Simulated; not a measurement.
# What other settings do to the phonons of KBr (Fm-3m), part 2 of 2

Aim: a phonon run on KBr (Fm-3m) at the usual settings, then tests of other inputs against it.

DFT LDA, scalar-relativistic, plane waves, norm-conserving pseudopotentials.

So far, highest frequency on the path or at a solved wavevector (cm⁻¹): step 3 (the dispersion) 172.

## Step 5: Test: a typed displacement of 0.08 Å

The change under test: a typed displacement of 0.08 Å. A short step drowns in force noise and a long one picks up anharmonic terms. Against the base run the input also has finite displacements, to which this key belongs, in place of linear response, in a 2×2×2 supercell and no typed dielectric and Born tensors.

Contents of input.yaml:

```yaml
crystal:
  lattice:
    - [0.0, 3.1851837912, 3.1851837912]
    - [3.1851837912, 0.0, 3.1851837912]
    - [3.1851837912, 3.1851837912, 0.0]
  atoms:
    - { symbol: K, position: [0.0, 0.0, 0.0] }
    - { symbol: Br, position: [0.5, 0.5, 0.5] }
kpoints:
  mp_grid: { grid: [8, 8, 8] }
hamiltonian:
  xc: lda
  pseudopotentials: { kind: nc }
scf:
  occupations: { method: fixed }
output:
  eigenvalues: true
phonons:
  method: fd
  supercell: [2, 2, 2]
  temperatures: { t_max: 1000, t_step: 50 }
  qpath:
    path:
      - [[0.0, 0.0, 0.0], [0.5, 0.0, 0.5], [0.625, 0.25, 0.625]]
      - [[0.375, 0.375, 0.75], [0.0, 0.0, 0.0], [0.5, 0.5, 0.5], [0.5, 0.25, 0.75], [0.5, 0.0, 0.5]]
    npoints: 10
  amplitude: 0.08
```

On the command line:

```sh
dft run input.yaml --threads 4 --pin off --max-ram 10240MiB --backend cpu --events-out ev --progress --plain --runs-dir out
```

What it wrote:

```text
[...]
Crystal: 16 atoms, lattice volume = 517.039 Å³
Basis set: ecut = 979.609905 eV, 35845 PW (Γ)
Bands: 80, of which v1, the nominal top of the filled ones, is band 64 counted from 1 (63 counted from 0)
Symmetry: 384 space group operations
k-points: 8 of 64
[...]
SCF iter   1: F=—  HF=-9977.502707 eV  |F-HF|=—  |Δ(HF+E_count)|=         —  Δρ=4.15e-7  dr2=8.82e-10  ethr=7.81e-12  ⟨swp⟩=3.0  Hψ=1603  notcnv=0
[...]
SCF iter   2: F=-9977.502707 eV  HF=-9977.502707 eV  |F-HF|=6.91e-11  |Δ(HF+E_count)|=  3.06e-10  Δρ=1.47e-7  dr2=9.17e-11  ethr=1.00e-12  ⟨swp⟩=5.0  Hψ=2273  notcnv=0
SCF 1 converged in 2 iterations: F = -9977.502707 eV  dr2 = 9.17e-11
Crystal: 2 atoms, lattice volume = 64.630 Å³
Basis set: ecut = 979.609905 eV, 4573 PW (Γ), exchange–correlation on 96×96×96 points (8 copies of the dense FFT grid, shifted against one another)
Bands: 12, of which v1, the nominal top of the filled ones, is band 8 counted from 1 (7 counted from 0)
Symmetry: 48 space group operations
k-points: 59 of 512 (irreducible under 8 space group operations, time reversal used)
[...]
iter 1 solved again at ethr=6.84e-7 eV; its pass at ethr=3.10e-3 eV (dr2=1.09e-4 eV) is discarded
SCF iter   1: F=—  HF=-1247.187882 eV  |F-HF|=—  |Δ(HF+E_count)|=         —  Δρ=1.75e-6  dr2=1.29e-9  ethr=6.84e-7  ⟨swp⟩=4.3  Hψ=6882  notcnv=0  defer=118
eigensolver tolerance schedule: the retry pair's looser diagonalisation over-reported the residual by 84527.95 of it (diagonalisation noise at an unbounded share of the residual, at the tolerance the schedule requests for it); recorded, not acted on — ethr = c·dr2/N_el stays at c = 1.0e-1
[...]
SCF iter   2: F=—  HF=-1247.187838 eV  |F-HF|=—  |Δ(HF+E_count)|=   4.34e-5  Δρ=1.36e-6  dr2=1.19e-9  ethr=8.09e-12  ⟨swp⟩=5.6  Hψ=2380  notcnv=0  defer=115
[...]
SCF iter   4: F=-1247.187838 eV  HF=-1247.187838 eV  |F-HF|=4.21e-11  |Δ(HF+E_count)|=  8.21e-11  Δρ=3.89e-7  dr2=5.91e-11  ethr=1.00e-12  ⟨swp⟩=7.3  Hψ=4963  notcnv=0
SCF 2 converged in 4 iterations: F = -1247.187838 eV  dr2 = 5.91e-11
[...]
Symmetry: 8 space group operations
k-points: 13 of 64 (time reversal used)
[...]
SCF iter   1: F=—  HF=-9977.502919 eV  |F-HF|=—  |Δ(HF+E_count)|=         —  Δρ=1.53e-3  dr2=1.90e-2  ethr=4.74e-6  ⟨swp⟩=4.0  Hψ=6315  notcnv=0  defer=178
eigensolver tolerance schedule calibrated: the retry pair's looser diagonalisation under-reported the residual by θ = 0.68 (0.24/decade); ethr = c·dr2/N_el runs at the constant in force after the calibration composes with the one it found (an armed cap, an earlier calibration), c = 1.7e-2
[...]
SCF iter   2: F=—  HF=-9977.496636 eV  |F-HF|=—  |Δ(HF+E_count)|=   6.28e-3  Δρ=5.52e-4  dr2=1.72e-3  ethr=2.54e-6  ⟨swp⟩=3.2  Hψ=2401  notcnv=0  defer=179
[...]
SCF iter   8: F=-9977.495793 eV  HF=-9977.495793 eV  |F-HF|=1.27e-11  |Δ(HF+E_count)|=  3.44e-10  Δρ=7.21e-8  dr2=2.24e-11  ethr=1.00e-12  ⟨swp⟩=5.6  Hψ=4299  notcnv=0
SCF 3 converged in 8 iterations: F = -9977.495793 eV  dr2 = 2.24e-11
[...]
SCF iter   7: F=-9977.496111 eV  HF=-9977.496111 eV  |F-HF|=7.28e-12  |Δ(HF+E_count)|=  1.60e-10  Δρ=1.12e-7  dr2=6.87e-11  ethr=1.00e-12  ⟨swp⟩=4.3  Hψ=5099  notcnv=0
SCF 4 converged in 7 iterations: F = -9977.496111 eV  dr2 = 6.87e-11
SCF converged after 2 iterations
Free energy (F): -9977.502707 eV
[...]
Internal energy: -9977.502707 eV  (E = F + TS)
E sigma→0 (E₀):  -9977.502707 eV
Fermi energy:    1.612180 eV
[...]
--- Band table (eV; the first three rows and the last of 8) ---
  k-point 0: bands = [... 60 lower, 1.2783, 1.6122, 1.6122, 1.6122, 5.9363, 7.0303, 7.0303, 7.0303, ... 12 higher]
  k-point 1: bands = [... 60 lower, 1.2606, 1.3208, 1.5394, 1.5394, 6.3913, 7.3225, 7.3225, 7.3225, ... 12 higher]
  k-point 2: bands = [... 60 lower, 1.3736, 1.3736, 1.3736, 1.3736, 7.3065, 7.3065, 7.9903, 7.9903, ... 12 higher]
  k-point 7: bands = [... 60 lower, 1.3165, 1.3165, 1.3165, 1.3165, 7.9182, 7.9182, 7.9182, 7.9182, ... 12 higher]
--- Phonons: 2 displaced members + reference (amplitude 0.08 Å, Σ member SCF iterations 15) ---
  symmetry images taken by strict's conditions (phonons.symmetry_images: auto; settled by no image being taken that strict refuses); asymmetry of the core-correction force 2.9e-14 eV/Å at the most on a site, 3.4e-13 eV/Å summed over every site of the supercell
  ASR residual: 9.012e-4 → 0.000e0 eV/Å²; symmetrization residual: 3.020e-4 eV/Å²
  largest component of a force at the reference: 2.1e-28 eV/Å
  ASR residual per site (eV/Å²): 9.01e-4 8.86e-4
  Γ frequencies (cm⁻¹): 0.00 0.00 0.00 131.28 131.28 131.28
  Unit cell's response to a homogeneous field, on a k mesh of 8×8×8: 1 representative field direction (Σ response iterations 7)
  ε∞ (high-frequency dielectric tensor):
        2.760212    -0.000000    -0.000000
        0.000000     2.760212    -0.000000
       -0.000000     0.000000     2.760212
  ε⁰ (static dielectric tensor): not given — the deck does not say what the cell's rigid motions are, and on a molecule in a box or a wire the rigid rotations would enter the sum over the modes at Γ. For a crystal or a slab, whose only rigid motions are the translations, set phonons.rigid_motions: translations.
  Born effective charges Z* (e; rows j = field, columns β = displacement):
    site 0:
         1.10225    0.00000   -0.00000
        -0.00000    1.10225   -0.00000
        -0.00000   -0.00000    1.10225
    site 1:
        -1.10225   -0.00000    0.00000
         0.00000   -1.10225    0.00000
         0.00000    0.00000   -1.10225
  Z* charge neutrality: 3.633e-6 e pre-enforcement
[...]
optical modes at Γ without the LO–TO term, one row a degenerate level:
      ω (cm⁻¹)  modes    IR ((D/Å)²/amu)
        131.28      3             3.2031
  optical modes at Γ + LO–TO along q̂ = [1.0000, 0.0000, 0.0000]:
      ω (cm⁻¹)  modes    IR ((D/Å)²/amu)
        131.28      2             2.1354
        173.21      1             1.0677
  optical modes at Γ + LO–TO along q̂ = [0.0000, 1.0000, 0.0000]:
      ω (cm⁻¹)  modes    IR ((D/Å)²/amu)
        131.28      2             2.1354
        173.21      1             1.0677
  optical modes at Γ + LO–TO along q̂ = [0.0000, 0.0000, 1.0000]:
      ω (cm⁻¹)  modes    IR ((D/Å)²/amu)
        131.28      2             2.1354
        173.21      1             1.0677
[...]
```

Wall time 78 s (4 threads of Arm Neoverse V2, shared host); peak memory 3.4 GiB; 5 min of CPU time.

This step gave:

| Item | Value |
| --- | --- |
| atoms in the supercell | 16 |
| sum-rule residual before enforcement | 9.01e-4 eV/Å² |
| miss of the charge sum rule | 3.63e-6 e |
| highest frequency on the path or at a solved wavevector | 173.2 cm⁻¹ |
| mean frequency | 99.7 cm⁻¹ |
| Debye temperature (second moment) | 198 K |
| logarithmic mean frequency | 91.3 cm⁻¹ |
| highest optical mode at the zone centre (no LO-TO term) | 131.3 cm⁻¹ |
| lowest optical zone-centre mode | 131.3 cm⁻¹ |
| top of the zone-centre spectrum with the field | 173.2 cm⁻¹ |
| zero-point energy per atom | 18.54 meV |
| heat capacity at 300 K | 24.41 J/(mol atoms K) |
| vibrational entropy at 300 K | 45.81 J/(mol atoms K) |

Without the LO-TO term. Patterns of degenerate modes are one choice out of their space. Modes at Γ, with each element's share of the kinetic energy:

```tsv
mode	frequency (cm⁻¹)	symmetry	K %	Br %
1	0.0	acoustic	33	67
2	0.0	acoustic	33	67
3	0.0	acoustic	33	67
4	131.3	T1u	67	33
5	131.3	T1u	67	33
6	131.3	T1u	67	33
```

With finite displacements and a typed displacement of 0.08 Å in place of linear response, the modes at Γ move by up to 1.3 cm⁻¹.

## Step 6: Test: Gaussian smearing 0.01 eV

The change under test: Gaussian smearing 0.01 eV. Smearing changes how the states near the Fermi level or the gap screen a displacement. Against the base run the input also has a 2×2×2 q mesh and no typed dielectric and Born tensors.

Changes to input.yaml since step 5:

```diff
@@ -14,3 +14,3 @@
 scf:
-  occupations: { method: fixed }
+  occupations: { method: gaussian, width: 0.01 }
 output:
@@ -18,4 +18,4 @@
 phonons:
-  method: fd
-  supercell: [2, 2, 2]
+  method: dfpt
+  qmesh: [2, 2, 2]
   temperatures: { t_max: 1000, t_step: 50 }
@@ -26,2 +26 @@
     npoints: 10
-  amplitude: 0.08
```

What it wrote:

```text
[...]
Crystal: 2 atoms, lattice volume = 64.630 Å³
Basis set: ecut = 979.609905 eV, 4573 PW (Γ), exchange–correlation on 96×96×96 points (8 copies of the dense FFT grid, shifted against one another)
Bands: 12, of which v1, the nominal top of the filled ones, is band 8 counted from 1 (7 counted from 0)
Symmetry: 48 space group operations
k-points: 29 of 512
[...]
SCF iter   1: F=—  HF=-1247.901874 eV  |F-HF|=—  |Δ(HF+E_count)|=         —  Δρ=3.83e-2  dr2=1.53e0  ethr=3.10e-3  ⟨swp⟩=9.1  Hψ=3314  notcnv=0
[...]
SCF iter   9: F=-1247.187838 eV  HF=-1247.187838 eV  |F-HF|=4.55e-13  |Δ(HF+E_count)|=  3.59e-11  Δρ=4.29e-8  dr2=9.37e-13  ethr=1.00e-12  ⟨swp⟩=8.9  Hψ=2159  notcnv=0
SCF 1 converged in 9 iterations: F = -1247.187838 eV  dr2 = 9.37e-13
[...]
SCF iter   9: F=-1247.187838 eV  HF=-1247.187838 eV  |F-HF|=6.14e-12  |Δ(HF+E_count)|=  1.84e-11  Δρ=8.74e-8  dr2=7.58e-12  ethr=1.00e-12  ⟨swp⟩=2.9  Hψ=1075  notcnv=0
SCF 2 converged in 9 iterations: F = -1247.187838 eV  dr2 = 7.58e-12
k-points: 59 of 512 (irreducible under 8 space group operations, time reversal used)
[...]
SCF iter   4: F=-1247.187838 eV  HF=-1247.187838 eV  |F-HF|=5.64e-11  |Δ(HF+E_count)|=  7.37e-11  Δρ=4.37e-7  dr2=7.67e-11  ethr=1.00e-12  ⟨swp⟩=7.4  Hψ=4871  notcnv=0
SCF 3 converged in 4 iterations: F = -1247.187838 eV  dr2 = 7.67e-11
[...]
SCF converged after 9 iterations
Free energy (F): -1247.187838 eV
[...]
Internal energy: -1247.187838 eV  (E = F + TS)
E sigma→0 (E₀):  -1247.187838 eV
Fermi energy:    3.774235 eV
[...]
--- Band table (eV; the first three rows and the last of 29) ---
  k-point 0: bands = [... 4 lower, -9.3295, 1.6122, 1.6122, 1.6122, 5.9363, 8.9666, 8.9666, 8.9666]
  k-point 1: bands = [... 4 lower, -9.2835, 1.3208, 1.5395, 1.5395, 6.3913, 8.8625, 9.1738, 9.1738]
  k-point 2: bands = [... 4 lower, -9.1781, 0.7559, 1.3737, 1.3737, 7.3065, 8.9256, 9.7521, 9.7521]
  k-point 28: bands = [... 4 lower, -9.2197, 0.9061, 0.9061, 0.9202, 8.8123, 8.8123, 9.9901, 10.7736]
[...]
ASR residual: 9.710e-5 → 0.000e0 eV/Å²; symmetrization residual: 1.272e-6 eV/Å²
  ASR residual per site (eV/Å²): 9.71e-5 3.63e-5
  Γ frequencies (cm⁻¹): 0.00 0.00 0.00 130.00 130.00 130.00
[...]
ε∞ (high-frequency dielectric tensor):
        2.760212    -0.000000    -0.000000
        0.000000     2.760212    -0.000000
       -0.000000    -0.000000     2.760212
[...]
Born effective charges Z* (e; rows j = field, columns β = displacement):
    site 0:
         1.10225   -0.00000   -0.00000
        -0.00000    1.10225   -0.00000
        -0.00000   -0.00000    1.10225
    site 1:
        -1.10225    0.00000    0.00000
         0.00000   -1.10225    0.00000
         0.00000    0.00000   -1.10225
  Z* charge neutrality: 3.401e-6 e pre-enforcement
[...]
optical modes at Γ without the LO–TO term, one row a degenerate level:
      ω (cm⁻¹)  modes    IR ((D/Å)²/amu)
        130.00      3             3.2031
  optical modes at Γ + LO–TO along q̂ = [1.0000, 0.0000, 0.0000]:
      ω (cm⁻¹)  modes    IR ((D/Å)²/amu)
        130.00      2             2.1354
        172.23      1             1.0677
  optical modes at Γ + LO–TO along q̂ = [0.0000, 1.0000, 0.0000]:
      ω (cm⁻¹)  modes    IR ((D/Å)²/amu)
        130.00      2             2.1354
        172.23      1             1.0677
  optical modes at Γ + LO–TO along q̂ = [0.0000, 0.0000, 1.0000]:
      ω (cm⁻¹)  modes    IR ((D/Å)²/amu)
        130.00      2             2.1354
        172.23      1             1.0677
--- Phonons (arbitrary-q DFPT): 3 irreducible q on the 2×2×2 mesh ---
[...]
interpolated dispersion: 63 rows × 6 modes
[...]
```

Elapsed: 33 s, on 4 threads; peak memory 1 GiB; 2.1 min of CPU time.

Numbers from this step:

* sum-rule residual before enforcement: 9.71e-5 eV/Å²
* miss of the charge sum rule: 3.40e-6 e
* highest frequency on the path or at a solved wavevector: 172.2 cm⁻¹
* mean frequency: 99 cm⁻¹
* Debye temperature (second moment): 197 K
* logarithmic mean frequency: 90.7 cm⁻¹
* highest optical mode at the zone centre (no LO-TO term): 130 cm⁻¹
* lowest optical zone-centre mode: 130 cm⁻¹
* top of the zone-centre spectrum with the field: 172.2 cm⁻¹
* lowest mode on the q mesh (acoustic modes at Γ apart): 39.46 cm⁻¹
* zero-point energy per atom: 18.4 meV
* vibrational entropy at 300 K: 45.98 J/(mol atoms K)
* edges of the widest gap between branches, on path and mesh: 97.3, 108.2 cm⁻¹

Frequencies (cm⁻¹) solved at each irreducible wavevector; negative means imaginary. Frequencies by wavevector, by row:

```tsv
q in reciprocal lattice units	star	mode 1	mode 2	mode 3	mode 4	mode 5	mode 6
0 0 0	1	0	0	0	130	130	130
0 0 -0.5	4	79.3	79.3	97.3	110.3	110.3	154.7
0 -0.5 -0.5	3	39.5	39.5	69.9	134.7	134.7	141.6
```

Without the LO-TO term. Patterns of degenerate modes are one choice out of their space. Modes at Γ, with each element's share of the kinetic energy:

```tsv
mode	frequency (cm⁻¹)	symmetry	K %	Br %
1	0.0	acoustic	33	67
2	0.0	acoustic	33	67
3	0.0	acoustic	33	67
4	130.0	T1u	67	33
5	130.0	T1u	67	33
6	130.0	T1u	67	33
```

With Gaussian smearing 0.01 eV the modes at Γ move by less than 0.1 cm⁻¹. The gap is many times the width, so the smearing changes the occupations by next to nothing.

## Step 7: Test: symmetry off

The change under test: symmetry off. The result should not change, only the cost. Against the base run the input also has no typed dielectric and Born tensors and no q mesh.

input.yaml, the sections that differ from step 6:

```yaml
crystal:
  lattice:
    - [0.0, 3.1851837912, 3.1851837912]
    - [3.1851837912, 0.0, 3.1851837912]
    - [3.1851837912, 3.1851837912, 0.0]
  atoms:
    - { symbol: K, position: [0.0, 0.0, 0.0] }
    - { symbol: Br, position: [0.5, 0.5, 0.5] }
  symmetry: { detect: false }
scf:
  occupations: { method: fixed }
phonons:
  method: dfpt
# kpoints, hamiltonian, output: as in step 6
```

What it wrote:

```text
[...]
Crystal: 2 atoms, lattice volume = 64.630 Å³
Basis set: ecut = 979.609905 eV, 4573 PW (Γ), exchange–correlation on 96×96×96 points (8 copies of the dense FFT grid, shifted against one another)
Bands: 12, of which v1, the nominal top of the filled ones, is band 8 counted from 1 (7 counted from 0)
Symmetry: 1 space group operations
k-points: 260 of 512 (time reversal used)
[...]
SCF iter   1: F=—  HF=-1247.905507 eV  |F-HF|=—  |Δ(HF+E_count)|=         —  Δρ=3.86e-2  dr2=1.57e0  ethr=3.10e-3  ⟨swp⟩=6.6  Hψ=20820  notcnv=0  defer=507
[...]
SCF iter   8: F=-1247.187838 eV  HF=-1247.187838 eV  |F-HF|=4.34e-11  |Δ(HF+E_count)|=   1.28e-9  Δρ=2.82e-7  dr2=5.39e-11  ethr=1.00e-12  ⟨swp⟩=16.1  Hψ=33981  notcnv=0
SCF 1 converged in 8 iterations: F = -1247.187838 eV  dr2 = 5.39e-11
[...]
SCF converged after 8 iterations
Free energy (F): -1247.187838 eV
[...]
Internal energy: -1247.187838 eV  (E = F + TS)
E sigma→0 (E₀):  -1247.187838 eV
Fermi energy:    1.612176 eV
[...]
--- Band table (eV; the first three rows and the last of 260) ---
  k-point 0: bands = [... 4 lower, -9.3295, 1.6122, 1.6122, 1.6122, 5.9363, 8.9666, 8.9666, 8.9666]
  k-point 1: bands = [... 4 lower, -9.2835, 1.3208, 1.5394, 1.5394, 6.3913, 8.8625, 9.1738, 9.1738]
  k-point 2: bands = [... 4 lower, -9.1781, 0.7559, 1.3736, 1.3736, 7.3065, 8.9256, 9.7521, 9.7521]
  k-point 259: bands = [... 4 lower, -9.0386, 0.1317, 1.1589, 1.1589, 8.0817, 9.9229, 11.3938, 11.3938]
[...]
k mesh reduced under 1 symmetry operation, with k and −k counted as one. Each operation leaves every solved perturbation unchanged. A smaller set is not used because the run's symmetry group and k mesh have no further operation
  ASR residual: 6.996e-4 → 0.000e0 eV/Å²; symmetrization residual: 3.084e-6 eV/Å²
  ASR residual per site (eV/Å²): 7.00e-4 4.53e-4
  Γ frequencies (cm⁻¹): 0.00 0.00 0.00 129.99 130.00 130.00
  non-analytic LO–TO correction: not included (Born effective charges unavailable; polar crystals: no LO–TO splitting at Γ)
```

It took 65 s on 4 threads; peak memory 2 GiB.

Numbers from this step:

```yaml
sum_rule_residual_before_enforcement: 7.00e-4 eV/Å²
lowest_optical_zone_centre_mode: 130.0 cm⁻¹
```

Without the LO-TO term. Patterns of degenerate modes are one choice out of their space. Modes at Γ, with each element's share of the kinetic energy:

```tsv
mode	frequency (cm⁻¹)	symmetry	K %	Br %
1	0.0	acoustic	33	67
2	0.0	acoustic	33	67
3	0.0	acoustic	33	67
4	130.0	T1u	67	33
5	130.0	T1u	67	33
6	130.0	T1u	67	33
```

With symmetry off the modes at Γ move by less than 0.1 cm⁻¹.

## Step 8: Outcome

```
highest optical mode at the zone centre (no LO-TO term), base                           : 130 cm⁻¹
lowest optical zone-centre mode, base                                                   : 130 cm⁻¹
highest optical mode at the zone centre (no LO-TO term), a typed displacement of 0.08 Å : 131 cm⁻¹
lowest optical zone-centre mode, a typed displacement of 0.08 Å                         : 131 cm⁻¹
highest optical mode at the zone centre (no LO-TO term), Gaussian smearing 0.01 eV      : 130 cm⁻¹
lowest optical zone-centre mode, Gaussian smearing 0.01 eV                              : 130 cm⁻¹
highest optical mode at the zone centre (no LO-TO term), symmetry off                   : 130 cm⁻¹
lowest optical zone-centre mode, symmetry off                                           : 130 cm⁻¹
```

What this shows: Of the tests that ran, the largest move (1.3 cm⁻¹) comes with a typed displacement of 0.08 Å. With Anderson mixing at beta 1.5 the run was refused at the start: mixing far too strong. With finite displacements and a typed displacement of 0.08 Å in place of linear response, the modes at Γ move by up to 1.3 cm⁻¹. With Gaussian smearing 0.01 eV the modes at Γ move by less than 0.1 cm⁻¹. The gap is many times the width, so the smearing changes the occupations by next to nothing. With symmetry off the modes at Γ move by less than 0.1 cm⁻¹. These are harmonic frequencies at zero temperature: anharmonic shifts, linewidths and thermal expansion are left out.

[Logs are printed without paths, hosts, clocks, repeated set-up lines and the standing remarks that a program may print on its own settings, such as how far it seeks lower states.]

[Hosts, paths, dates, database ids (printed as entryN), source tags and the programs' standing remarks are cut or masked in the printed files.]
